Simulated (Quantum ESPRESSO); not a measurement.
# The (100) face of wurtzite ZnO (12-atom slab): surface electronic structure, part 3 of 5

How far below the vacuum do the levels of the (100) face of wurtzite ZnO (12-atom slab) lie, and where along the normal do they sit?

From the literature, measured:
- Work function, pristine mixed-terminated surface: 4.5 eV (laser photoelectron spectroscopy, secondary electron cutoff; hydrothermal single crystal, sputtered and annealed in UHV; Freshly annealed surface; illumination lowers the work function by a few 10 meV). “Local Aspects of Hydrogen-Induced Metallization of the ZnO(10\mathbf\overline10) Surface”, 2015, arxiv:1502.04869.
- Band energy, valence band maximum against Fermi level, without pump: -3.2 eV (photoelectron spectroscopy; n-type single crystal, Ar sputtered and annealed in ultrahigh vacuum; 100 K; referenced to the Fermi level of an n-doped sample, so it depends on doping and surface band bending; not the band gap). “Ultrafast generation and decay of a surface metal”, 2021, pmc:7881126.

Quantum ESPRESSO 7.5; DFT, PBEsol, plane waves, ultrasoft GBRV pseudopotentials, scalar-relativistic.

So far, gap on the k-mesh (eV): step 2 (relaxing the atoms) 1.00; step 3 (self-consistent run) 1.00.

## (5) Projected DOS and spectra

projwfc.x splits the states by atom and shell, which the spectra need, since each shell has its own cross section.

File projwfc.in:

```
&projwfc
  prefix = 'pes'
  outdir = './tmp'
  filpdos = 'pes'
  ngauss = 0
  degauss = 0.00882
  DeltaE = 0.05
  Emin = -29.15
  Emax = 12.85
/
```

Run with:

```sh
$ OMP_NUM_THREADS=1 mpirun -n 4 projwfc.x -in projwfc.in > projwfc.out
```

Log:

```text
[banner, memory and clock lines left out]
Program PROJWFC v.7.5 starts

          URL

     ./tmp/pes.save/

     IMPORTANT: XC functional enforced from input :
     Exchange-correlation= PBESOL
                           (   1   4  10   8   0   0   0)
     Any further DFT definition will be discarded
     Please, verify this is what you really want

     Check: negative core charge=   -0.000001

     negative rho (up, down):  1.460E-03 0.000E+00

     Gaussian broadening (read from input): ngauss,degauss=   0    0.008820

     Calling projwave ....
     one sub-group per band group will be used

     linear algebra parallelized on   4 procs

  Problem Sizes
  natomwfc =          102
  nx       =           51
  nbnd     =           89
  nkstot   =           20
  npwx     =         2539
  nkb      =          186

     Atomic states used for projection
     (read from pseudopotential files):

     state #   1: atom   1 (O  ), wfc  1 (l=0 m= 1)
     state #   2: atom   1 (O  ), wfc  2 (l=1 m= 1)
     state #   3: atom   1 (O  ), wfc  2 (l=1 m= 2)
     state #   4: atom   1 (O  ), wfc  2 (l=1 m= 3)
     state #   5: atom   2 (Zn ), wfc  1 (l=0 m= 1)
     state #   6: atom   2 (Zn ), wfc  2 (l=1 m= 1)
     state #   7: atom   2 (Zn ), wfc  2 (l=1 m= 2)
     state #   8: atom   2 (Zn ), wfc  2 (l=1 m= 3)
     state #   9: atom   2 (Zn ), wfc  3 (l=2 m= 1)
     state #  10: atom   2 (Zn ), wfc  3 (l=2 m= 2)
     state #  11: atom   2 (Zn ), wfc  3 (l=2 m= 3)
     state #  12: atom   2 (Zn ), wfc  3 (l=2 m= 4)
     state #  13: atom   2 (Zn ), wfc  3 (l=2 m= 5)
     state #  14: atom   2 (Zn ), wfc  4 (l=0 m= 1)
     state #  15: atom   2 (Zn ), wfc  5 (l=1 m= 1)
     state #  16: atom   2 (Zn ), wfc  5 (l=1 m= 2)
     state #  17: atom   2 (Zn ), wfc  5 (l=1 m= 3)
     state #  18: atom   3 (Zn ), wfc  1 (l=0 m= 1)
     state #  19: atom   3 (Zn ), wfc  2 (l=1 m= 1)
     state #  20: atom   3 (Zn ), wfc  2 (l=1 m= 2)
[...]
state #  31: atom   4 (O  ), wfc  1 (l=0 m= 1)
     state #  32: atom   4 (O  ), wfc  2 (l=1 m= 1)
     state #  33: atom   4 (O  ), wfc  2 (l=1 m= 2)
     state #  34: atom   4 (O  ), wfc  2 (l=1 m= 3)
     state #  35: atom   5 (O  ), wfc  1 (l=0 m= 1)
     state #  36: atom   5 (O  ), wfc  2 (l=1 m= 1)
     state #  37: atom   5 (O  ), wfc  2 (l=1 m= 2)
     state #  38: atom   5 (O  ), wfc  2 (l=1 m= 3)
[...]
state #  65: atom   8 (O  ), wfc  1 (l=0 m= 1)
     state #  66: atom   8 (O  ), wfc  2 (l=1 m= 1)
     state #  67: atom   8 (O  ), wfc  2 (l=1 m= 2)
     state #  68: atom   8 (O  ), wfc  2 (l=1 m= 3)
     state #  69: atom   9 (O  ), wfc  1 (l=0 m= 1)
     state #  70: atom   9 (O  ), wfc  2 (l=1 m= 1)
     state #  71: atom   9 (O  ), wfc  2 (l=1 m= 2)
     state #  72: atom   9 (O  ), wfc  2 (l=1 m= 3)
[...]
state #  91: atom  11 (Zn ), wfc  3 (l=2 m= 2)
     state #  92: atom  11 (Zn ), wfc  3 (l=2 m= 3)
     state #  93: atom  11 (Zn ), wfc  3 (l=2 m= 4)
     state #  94: atom  11 (Zn ), wfc  3 (l=2 m= 5)
     state #  95: atom  11 (Zn ), wfc  4 (l=0 m= 1)
     state #  96: atom  11 (Zn ), wfc  5 (l=1 m= 1)
     state #  97: atom  11 (Zn ), wfc  5 (l=1 m= 2)
     state #  98: atom  11 (Zn ), wfc  5 (l=1 m= 3)
     state #  99: atom  12 (O  ), wfc  1 (l=0 m= 1)
     state # 100: atom  12 (O  ), wfc  2 (l=1 m= 1)
     state # 101: atom  12 (O  ), wfc  2 (l=1 m= 2)
     state # 102: atom  12 (O  ), wfc  2 (l=1 m= 3)

 k =   0.0000000000  0.0000000000  0.0000000000
==== e(   1) =  -123.72958 eV ====
     psi = 0.493*[#   5]+0.493*[#  86]+0.004*[#  49]+0.004*[#  62]
    |psi|^2 = 1.000
==== e(   2) =  -123.72957 eV ====
     psi = 0.496*[#   5]+0.496*[#  86]+0.001*[#  49]+0.001*[#  62]
    |psi|^2 = 1.000
==== e(   3) =  -123.22543 eV ====
     psi = 0.491*[#  39]+0.491*[#  52]+0.004*[#  28]+0.004*[#  83]+0.002*[#  15]
          +0.002*[#  96]
    |psi|^2 = 1.000
==== e(   4) =  -123.22529 eV ====
     psi = 0.496*[#  39]+0.496*[#  52]+0.001*[#  38]+0.001*[#  68]
    |psi|^2 = 1.000
==== e(   5) =  -122.71457 eV ====
     psi = 0.493*[#  18]+0.493*[#  73]+0.005*[#  49]+0.005*[#  62]
    |psi|^2 = 1.000
==== e(   6) =  -122.71456 eV ====
     psi = 0.497*[#  18]+0.497*[#  73]
    |psi|^2 = 1.000
==== e(   7) =   -78.23256 eV ====
     psi = 0.457*[#   6]+0.457*[#  87]+0.043*[#   8]+0.043*[#  89]
    |psi|^2 = 1.000
==== e(   8) =   -78.23255 eV ====
     psi = 0.457*[#   6]+0.457*[#  87]+0.043*[#   8]+0.043*[#  89]
    |psi|^2 = 1.000
==== e(   9) =   -78.01117 eV ====
     psi = 0.499*[#   7]+0.499*[#  88]
    |psi|^2 = 1.000
==== e(  10) =   -78.01116 eV ====
     psi = 0.499*[#   7]+0.499*[#  88]
    |psi|^2 = 1.000
==== e(  11) =   -77.99281 eV ====
     psi = 0.456*[#   8]+0.456*[#  89]+0.043*[#   6]+0.043*[#  87]
    |psi|^2 = 1.000
==== e(  12) =   -77.99281 eV ====
     psi = 0.456*[#   8]+0.456*[#  89]+0.043*[#   6]+0.043*[#  87]
    |psi|^2 = 1.000
==== e(  13) =   -77.59222 eV ====
     psi = 0.499*[#  40]+0.499*[#  53]
    |psi|^2 = 1.000
==== e(  14) =   -77.59213 eV ====
     psi = 0.499*[#  40]+0.499*[#  53]
    |psi|^2 = 1.000
==== e(  15) =   -77.57936 eV ====
     psi = 0.499*[#  41]+0.499*[#  54]
    |psi|^2 = 1.000
==== e(  16) =   -77.57869 eV ====
     psi = 0.499*[#  41]+0.499*[#  54]
    |psi|^2 = 1.000
[...]
psi = 0.499*[#  42]+0.499*[#  55]
[...]
psi = 0.499*[#  42]+0.499*[#  55]
[...]
psi = 0.481*[#  21]+0.481*[#  76]+0.018*[#  19]+0.018*[#  74]
[...]
psi = 0.481*[#  21]+0.481*[#  76]+0.018*[#  19]+0.018*[#  74]
[...]
psi = 0.481*[#  19]+0.481*[#  74]+0.018*[#  21]+0.018*[#  76]
[...]
psi = 0.481*[#  19]+0.481*[#  74]+0.018*[#  21]+0.018*[#  76]
[...]
psi = 0.499*[#  20]+0.499*[#  75]
[...]
psi = 0.499*[#  20]+0.499*[#  75]
[...]
psi = 0.289*[#  31]+0.289*[#  69]+0.051*[#  35]+0.051*[#  65]+0.046*[#  14]
          +0.046*[#  95]+0.034*[#  48]+0.034*[#  61]+0.028*[#  27]+0.028*[#  82]
          +0.016*[#   1]+0.016*[#  99]+0.014*[#  15]+0.014*[#  96]+0.004*[#  17]
          +0.004*[#  98]+0.003*[#  28]+0.003*[#  83]+0.003*[#  30]+0.003*[#  85]
          +0.003*[#  49]+0.003*[#  62]+0.002*[#   9]+0.002*[#  90]+0.002*[#  12]
          +0.002*[#  93]
[...]
psi = 0.347*[#  31]+0.347*[#  69]+0.048*[#  49]+0.048*[#  62]+0.039*[#  14]
          +0.039*[#  95]+0.014*[#   1]+0.014*[#  99]+0.013*[#  27]+0.013*[#  82]
          +0.006*[#  15]+0.006*[#  96]+0.006*[#  30]+0.006*[#  85]+0.005*[#  48]
[...]
+0.001*[#  62]
[...]
+0.001*[#  85]+0.001*[#  27]+0.001*[#  82]+0.001*[#  90]
[...]
+0.002*[#  31]+0.002*[#  49]+0.002*[#  62]+0.002*[#  69]
[...]
+0.002*[#  11]+0.002*[#  92]+0.001*[#  32]+0.001*[#  70]
[...]
+0.002*[#  63]+0.001*[#  37]+0.001*[#  67]
[...]
+0.001*[#  25]+0.001*[#  30]+0.001*[#  80]+0.001*[#  85]
[...]
+0.001*[#  93]
[...]
+0.002*[#  68]+0.002*[#  69]+0.001*[#  46]+0.001*[#  59]
[...]
k =   0.0000000000  0.1040302570  0.0000000000
[...]
+0.002*[#  85]
[...]
+0.001*[#  62]
[...]
+0.002*[#  96]+0.002*[#  51]+0.002*[#  64]
[...]
psi = 0.495*[#  39]+0.495*[#  52]+0.001*[#  51]+0.001*[#  64]
[...]
+0.002*[#  98]
[...]
psi = 0.494*[#  18]+0.494*[#  73]+0.003*[#  17]+0.003*[#  98]
[...]
psi = 0.457*[#   6]+0.457*[#  87]+0.043*[#   8]+0.043*[#  89]
[...]
psi = 0.457*[#   6]+0.457*[#  87]+0.043*[#   8]+0.043*[#  89]
[...]
psi = 0.499*[#   7]+0.499*[#  88]
[...]
psi = 0.499*[#   7]+0.499*[#  88]
[...]
psi = 0.499*[#  40]+0.499*[#  53]
[...]
psi = 0.499*[#  40]+0.499*[#  53]
[...]
psi = 0.499*[#  41]+0.499*[#  54]
[...]
+0.001*[#  11]+0.001*[#  22]+0.001*[#  77]+0.001*[#  92]
[...]
+0.002*[#  96]+0.002*[#  45]+0.002*[#  58]
[...]
+0.004*[#  31]+0.004*[#  69]+0.001*[#  22]+0.001*[#  77]
[...]
+0.001*[# 100]
[...]
+0.003*[#  97]+0.002*[#  37]+0.002*[#  67]
[...]
+0.003*[#  97]
[...]
+0.001*[#   2]+0.001*[# 100]+0.001*[#  17]+0.001*[#  98]
[...]
+0.001*[#  79]+0.001*[#   9]+0.001*[#  90]
[...]
+0.001*[#  83]+0.001*[#  15]+0.001*[#  96]
[...]
+0.003*[#  48]+0.003*[#  61]+0.002*[#   1]+0.002*[#  99]
[...]
+0.002*[#  70]+0.002*[#  72]+0.002*[#  38]+0.002*[#  68]
[...]
+0.003*[#   2]+0.003*[# 100]+0.002*[#  35]+0.002*[#  65]
[...]
k =   0.0000000000  0.2080605140  0.0000000000
[...]
+0.003*[#  62]
[...]
+0.002*[#  62]+0.001*[#  51]+0.001*[#  64]
[...]
+0.002*[#  64]
[...]
psi = 0.457*[#   6]+0.457*[#  87]+0.043*[#   8]+0.043*[#  89]
[...]
psi = 0.457*[#   6]+0.457*[#  87]+0.043*[#   8]+0.043*[#  89]
[...]
psi = 0.456*[#   8]+0.456*[#  89]+0.043*[#   6]+0.043*[#  87]
[...]
psi = 0.456*[#   8]+0.456*[#  89]+0.043*[#   6]+0.043*[#  87]
[...]
psi = 0.499*[#  40]+0.499*[#  53]
[...]
psi = 0.499*[#  40]+0.499*[#  53]
[...]
psi = 0.499*[#  41]+0.499*[#  54]
[...]
psi = 0.499*[#  41]+0.499*[#  54]
[...]
psi = 0.499*[#  42]+0.499*[#  55]
[...]
psi = 0.499*[#  42]+0.499*[#  55]
[...]
psi = 0.481*[#  21]+0.481*[#  76]+0.018*[#  19]+0.018*[#  74]
[...]
psi = 0.481*[#  21]+0.481*[#  76]+0.018*[#  19]+0.018*[#  74]
[...]
psi = 0.481*[#  19]+0.481*[#  74]+0.018*[#  21]+0.018*[#  76]
[...]
psi = 0.481*[#  19]+0.481*[#  74]+0.018*[#  21]+0.018*[#  76]
[...]
psi = 0.499*[#  20]+0.499*[#  75]
[...]
psi = 0.499*[#  20]+0.499*[#  75]
[...]
+0.001*[#  79]+0.001*[#  90]+0.001*[#  46]+0.001*[#  59]
[...]
+0.001*[#  99]
[...]
+0.002*[#   1]+0.002*[#  99]+0.002*[#  38]+0.002*[#  68]
[...]
+0.004*[#  97]+0.001*[#  29]+0.001*[#  84]
[...]
+0.002*[#  17]+0.002*[#  98]+0.001*[#   2]+0.001*[# 100]
[...]
+0.001*[#  83]
[...]
+0.001*[#  69]+0.001*[#  72]
[...]
+0.002*[#  31]+0.002*[#  69]+0.001*[#  22]+0.0
[... cut ...]
*[#  23]+0.016*[#  78]+0.016*[#  47]+0.016*[#  60]+0.013*[#  37]
[...]
+0.002*[#  77]+0.001*[#  10]+0.001*[#  91]
[...]
+0.002*[#  77]+0.001*[#  10]+0.001*[#  91]
[...]
+0.002*[#  83]+0.001*[#  31]+0.001*[#  69]+0.001*[#  14]
[...]
+0.002*[#  83]+0.001*[#  31]+0.001*[#  69]+0.001*[#  14]
[...]
+0.002*[#  24]+0.002*[#  79]
[...]
+0.002*[#  24]+0.002*[#  79]
[...]
+0.002*[#  94]
[...]
+0.002*[#  94]
[...]
+0.001*[#  28]+0.001*[#  82]+0.001*[#  83]
[...]
+0.001*[#  28]+0.001*[#  82]+0.001*[#  83]
[...]
+0.001*[#  29]+0.001*[#  84]
[...]
+0.001*[#  29]+0.001*[#  84]
[...]
+0.001*[#  60]+0.001*[#  67]
[...]
+0.001*[#  60]+0.001*[#  67]
    |psi|^2 = 1.000
==== e(  55) =    -4.31547 eV ====
     psi = 0.113*[#  26]+0.113*[#  81]+0.095*[#  44]+0.095*[#  57]+0.045*[#  23]
[...]
+0.001*[#  49]+0.001*[#  62]+0.001*[#  70]
    |psi|^2 = 0.999
==== e(  56) =    -4.31547 eV ====
     psi = 0.113*[#  26]+0.113*[#  81]+0.095*[#  44]+0.095*[#  57]+0.045*[#  23]
[...]
+0.001*[#  49]+0.001*[#  62]+0.001*[#  70]
    |psi|^2 = 0.999
==== e(  57) =    -4.13395 eV ====
     psi = 0.133*[#  47]+0.133*[#  60]+0.111*[#  22]+0.111*[#  77]+0.065*[#  23]
[...]
+0.001*[#  90]
    |psi|^2 = 1.000
==== e(  58) =    -4.13395 eV ====
     psi = 0.133*[#  47]+0.133*[#  60]+0.111*[#  22]+0.111*[#  77]+0.065*[#  23]
[...]
+0.001*[#  90]
    |psi|^2 = 1.000
==== e(  59) =    -3.99945 eV ====
     psi = 0.131*[#  22]+0.131*[#  77]+0.086*[#  23]+0.086*[#  78]+0.078*[#  25]
[...]
+0.002*[#  82]+0.002*[#  99]+0.001*[#  32]+0.001*[#  70]
    |psi|^2 = 1.000
==== e(  60) =    -3.99945 eV ====
     psi = 0.131*[#  22]+0.131*[#  77]+0.086*[#  23]+0.086*[#  78]+0.078*[#  25]
[...]
+0.002*[#  82]+0.002*[#  99]+0.001*[#  32]+0.001*[#  70]
    |psi|^2 = 1.000
==== e(  61) =    -3.78819 eV ====
     psi = 0.105*[#  23]+0.105*[#  78]+0.056*[#  13]+0.056*[#  94]+0.044*[#   3]
[...]
+0.001*[#   9]+0.001*[#  90]+0.001*[#   2]+0.001*[#  28]+0.001*[#  83]
          +0.001*[# 100]+0.001*[#  11]+0.001*[#  16]+0.001*[#  17]+0.001*[#  92]
          +0.001*[#  97]+0.001*[#  98]
    |psi|^2 = 0.999
==== e(  62) =    -3.78819 eV ====
     psi = 0.105*[#  23]+0.105*[#  78]+0.056*[#  13]+0.056*[#  94]+0.044*[#   3]
          +0.044*[# 101]+0.040*[#  45]+0.040*[#  58]+0.039*[#  26]+0.039*[#  81]
          +0.030*[#  27]+0.030*[#  82]+0.025*[#  36]+0.025*[#  66]+0.025*[#  24]
          +0.025*[#  79]+0.020*[#  25]+0.020*[#  80]+0.018*[#  34]+0.018*[#  72]
          +0.014*[#  12]+0.014*[#  93]+0.009*[#  37]+0.009*[#  67]+0.008*[#  10]
          +0.008*[#  91]+0.008*[#  47]+0.008*[#  60]+0.007*[#  48]+0.007*[#  61]
          +0.006*[#  33]+0.006*[#  71]+0.005*[#  38]+0.005*[#  50]+0.005*[#  63]
          +0.005*[#  68]+0.004*[#  2
```

Elapsed: 5.3 s, on 4 MPI ranks of Intel Xeon at 2.70GHz, shared host; 20 s of CPU time.

This step gave:

- zero of energy: valence-band maximum
- gap from the DOS mesh: 1.002 eV
- share of occupied states in no projected shell: 0.0017 of the occupied states in the window

The DOS has structure finer than the step of the table below, so its rows give means over 1 eV, whole bins alone (the curve runs from -20.1 to 6.77 eV). Peaks (eV: height): total -6.5: 22.4, -5.7: 35.6, -5.0: 29.4, -4.7: 27.3; Zn 3d -6.5: 13.4, -5.7: 27.3, -5.0: 25.3, -4.7: 25.4; O 2p -6.5: 7.06, -5.7: 6.98, -1.4: 9.17, -0.9: 9.24; Zn 4p 4.9: 3.16, 5.2: 2.28, 5.6: 2.49, 6.2: 2.67; Zn 4s -3.8: 1.10, 5.6: 1.15, 6.3: 1.11, 6.7: 1.09.

DOS against E, zero at the valence-band maximum; means over each step; values in states/eV/cell:

| E (eV) | total | Zn 3d | O 2p | Zn 4p | Zn 4s | O 2s |
| --- | --- | --- | --- | --- | --- | --- |
| -19 | 0.00976 | 1.6e-4 | 1.1e-5 | 0.00107 | 0.00158 | 0.00692 |
| -18 | 4.79 | 0.129 | 0.00372 | 0.786 | 0.303 | 3.57 |
| -17 | 7.18 | 0.249 | 0.0268 | 1.04 | 0.263 | 5.60 |
| -16 | 0.0108 | 4.4e-4 | 6.6e-5 | 0.00154 | 2.6e-4 | 0.00851 |
| -15 | 0 | 0 | 0 | 0 | 0 | 0 |
| -14 | 0 | 0 | 0 | 0 | 0 | 0 |
| -13 | 0 | 0 | 0 | 0 | 0 | 0 |
| -12 | 0 | 0 | 0 | 0 | 0 | 0 |
| -11 | 0 | 0 | 0 | 0 | 0 | 0 |
| -10 | 0 | 0 | 0 | 0 | 0 | 0 |
| -9 | 0 | 0 | 0 | 0 | 0 | 0 |
| -8 | 0 | 0 | 0 | 0 | 0 | 0 |
| -7 | 4.53 | 2.61 | 1.48 | 0.175 | 0.245 | 0.0180 |
| -6 | 23.3 | 16.7 | 5.34 | 0.636 | 0.583 | 0.0661 |
| -5 | 25.0 | 21.7 | 2.53 | 0.415 | 0.291 | 0.0528 |
| -4 | 14.0 | 10.7 | 2.24 | 0.306 | 0.621 | 0.160 |
| -3 | 7.05 | 2.72 | 3.14 | 0.546 | 0.443 | 0.187 |
| -2 | 9.48 | 2.40 | 5.83 | 0.783 | 0.296 | 0.135 |
| -1 | 10.6 | 2.16 | 7.64 | 0.580 | 0.125 | 0.0680 |
| 0 | 1.97 | 0.411 | 1.46 | 0.0680 | 0.0126 | 0.00444 |
| 1 | 0.104 | 0.00255 | 0.0214 | 0.00902 | 0.0497 | 0.0208 |
| 2 | 0.476 | 0.00980 | 0.116 | 0.107 | 0.151 | 0.0884 |
| 3 | 1.35 | 0.0187 | 0.330 | 0.438 | 0.325 | 0.219 |
| 4 | 2.47 | 0.0184 | 0.540 | 1.13 | 0.446 | 0.289 |
| 5 | 3.81 | 0.0242 | 0.574 | 2.06 | 0.572 | 0.302 |
| 6 | 5.03 | 0.0321 | 0.625 | 2.04 | 0.841 | 0.374 |

This run's widths, added to any smearing of the DOS itself: Gaussian 0.15 eV, Lorentzian 0.2 eV plus 0.05 an eV of depth. The intensity by binding energy, zero at the valence-band maximum; values in % of the maximum within 13 eV:

| binding energy (eV) | 21.2 eV | 150 eV | 1486.7 eV | 5414.7 eV |
| --- | --- | --- | --- | --- |
| -1 | 2.47 | 1.000 | 0.886 | 1.19 |
| 0 | 15.8 | 3.92 | 2.85 | 3.47 |
| 1 | 98.9 | 20.7 | 14.0 | 18.8 |
| 2 | 75.9 | 20.4 | 16.6 | 27.0 |
| 3 | 45.0 | 21.4 | 20.5 | 34.9 |
| 4 | 41.2 | 50.1 | 50.7 | 64.3 |
| 5 | 55.7 | 97.6 | 97.9 | 97.4 |
| 6 | 72.3 | 74.0 | 72.1 | 79.2 |
| 7 | 19.9 | 16.4 | 15.8 | 20.1 |
| 8 | 3.75 | 3.62 | 3.60 | 4.55 |
| 9 | 1.72 | 1.75 | 1.80 | 2.52 |
| 10 | 1.02 | 1.08 | 1.18 | 1.94 |
| 11 | 0.685 | 0.775 | 0.923 | 1.85 |
| 12 | - | 0.626 | 0.847 | 2.10 |
| 13 | - | 0.581 | 0.925 | 2.77 |
| 14 | - | 0.652 | 1.24 | 4.33 |
| 15 | - | 0.993 | 2.23 | 8.57 |
| 16 | - | 2.66 | 6.61 | 26.8 |
| 17 | - | 8.88 | 23.1 | 95.3 |
| 18 | - | 7.00 | 18.7 | 78.3 |
| 19 | - | 2.04 | 5.31 | 22.1 |
| 20 | - | 0.756 | 1.86 | 7.54 |

Maxima picked by a test of local sharpness, so broad peaks and shoulders can be missing; peaks within 0.45 eV of a curve's cut are left out. Valence peaks, by row:

| photon energy (eV) | binding energy (eV) | height (% of the maximum within 13 eV) | main shell | its share (%) |
| --- | --- | --- | --- | --- |
| 21.2 | 5.704 | 81.35 | O 2p | 75.13 |
| 21.2 | 3.754 | 45.53 | O 2p | 82.15 |
| 21.2 | 1.404 | 99.8 | O 2p | 96.44 |
| 21.2 | 0.9541 | 100 | O 2p | 97.13 |
| 150 | 17.1 | 8.998 | O 2s | 89.31 |
| 150 | 5.554 | 100 | Zn 3d | 94.18 |
| 150 | 4.854 | 98.8 | Zn 3d | 96.82 |
| 150 | 2.454 | 20.97 | Zn 3d | 69.72 |
| 150 | 1.454 | 22.85 | Zn 3d | 58.27 |
| 1487 | 17.15 | 23.66 | O 2s | 92.63 |
| 1487 | 5.554 | 98.17 | Zn 3d | 97.18 |
| 1487 | 4.804 | 100 | Zn 3d | 98.01 |
| 1487 | 1.454 | 16.68 | Zn 3d | 81.53 |
| 5415 | 17.2 | 97.79 | O 2s | 92.11 |
| 5415 | 5.604 | 100 | Zn 3d | 84.1 |
| 5415 | 4.804 | 98.84 | Zn 3d | 87.73 |

The intensity has structure finer than the step of the table below, so its rows give means over 1 eV, whole bins alone (the curve runs from -20.1 to 1.47 eV). Peaks (eV: height): O K -5.8: 61.5, -1.2: 99.9; O K, E along x -5.9: 62.0, -1.5: 87.3; O K, E along y -5.9: 70.5, -1.3: 112; O K, E along z -5.7: 52.1, -0.8: 123; Zn L-alpha -5.1: 99.9.

Shapes are the site's partial DOS without matrix elements, which overweights lines from ligand s bands. The intensity by emission energy less the core level's binding energy, zero at the valence-band maximum; means over each step; values in % of the unpolarised maximum:

| emission energy less the core level's binding energy (eV) | O K | O K, E along x | O K, E along y | O K, E along z | Zn L-alpha |
| --- | --- | --- | --- | --- | --- |
| -19 | 0.122 | 0.108 | 0.134 | 0.125 | 0.501 |
| -18 | 0.190 | 0.133 | 0.204 | 0.233 | 0.845 |
| -17 | 0.301 | 0.156 | 0.281 | 0.467 | 1.01 |
| -16 | 0.243 | 0.174 | 0.234 | 0.321 | 0.764 |
| -15 | 0.209 | 0.204 | 0.213 | 0.211 | 0.645 |
| -14 | 0.241 | 0.252 | 0.249 | 0.222 | 0.711 |
| -13 | 0.300 | 0.322 | 0.312 | 0.267 | 0.871 |
| -12 | 0.392 | 0.427 | 0.410 | 0.340 | 1.13 |
| -11 | 0.544 | 0.600 | 0.570 | 0.461 | 1.57 |
| -10 | 0.820 | 0.922 | 0.864 | 0.673 | 2.34 |
| -9 | 1.44 | 1.67 | 1.52 | 1.12 | 3.97 |
| -8 | 3.85 | 4.85 | 4.07 | 2.63 | 8.75 |
| -7 | 24.6 | 32.2 | 26.1 | 15.3 | 29.4 |
| -6 | 57.6 | 60.8 | 65.2 | 46.9 | 75.1 |
| -5 | 40.6 | 42.8 | 41.1 | 38.0 | 97.0 |
| -4 | 33.5 | 35.2 | 31.8 | 33.5 | 63.6 |
| -3 | 48.7 | 50.0 | 43.8 | 52.5 | 28.4 |
| -2 | 79.5 | 77.3 | 82.5 | 78.7 | 18.3 |
| -1 | 92.9 | 75.4 | 92.3 | 111 | 13.4 |
| 0 | 30.9 | 28.6 | 21.9 | 42.2 | 6.09 |

(Part 3 of 5 ends here.)

[Logs are printed without paths, hosts, clocks, repeated set-up lines and the standing remarks that a program may print on its own settings, such as how far it seeks lower states.]

[Hosts, paths, dates, database ids (printed as entryN), source tags and the programs' standing remarks are cut or masked in the printed files.]

[Maps of the electrostatic potential energy from the unnamed code leave out the sawtooth potential of an applied field or a dipole correction, so their vacuum need not be flat; work functions include it.]
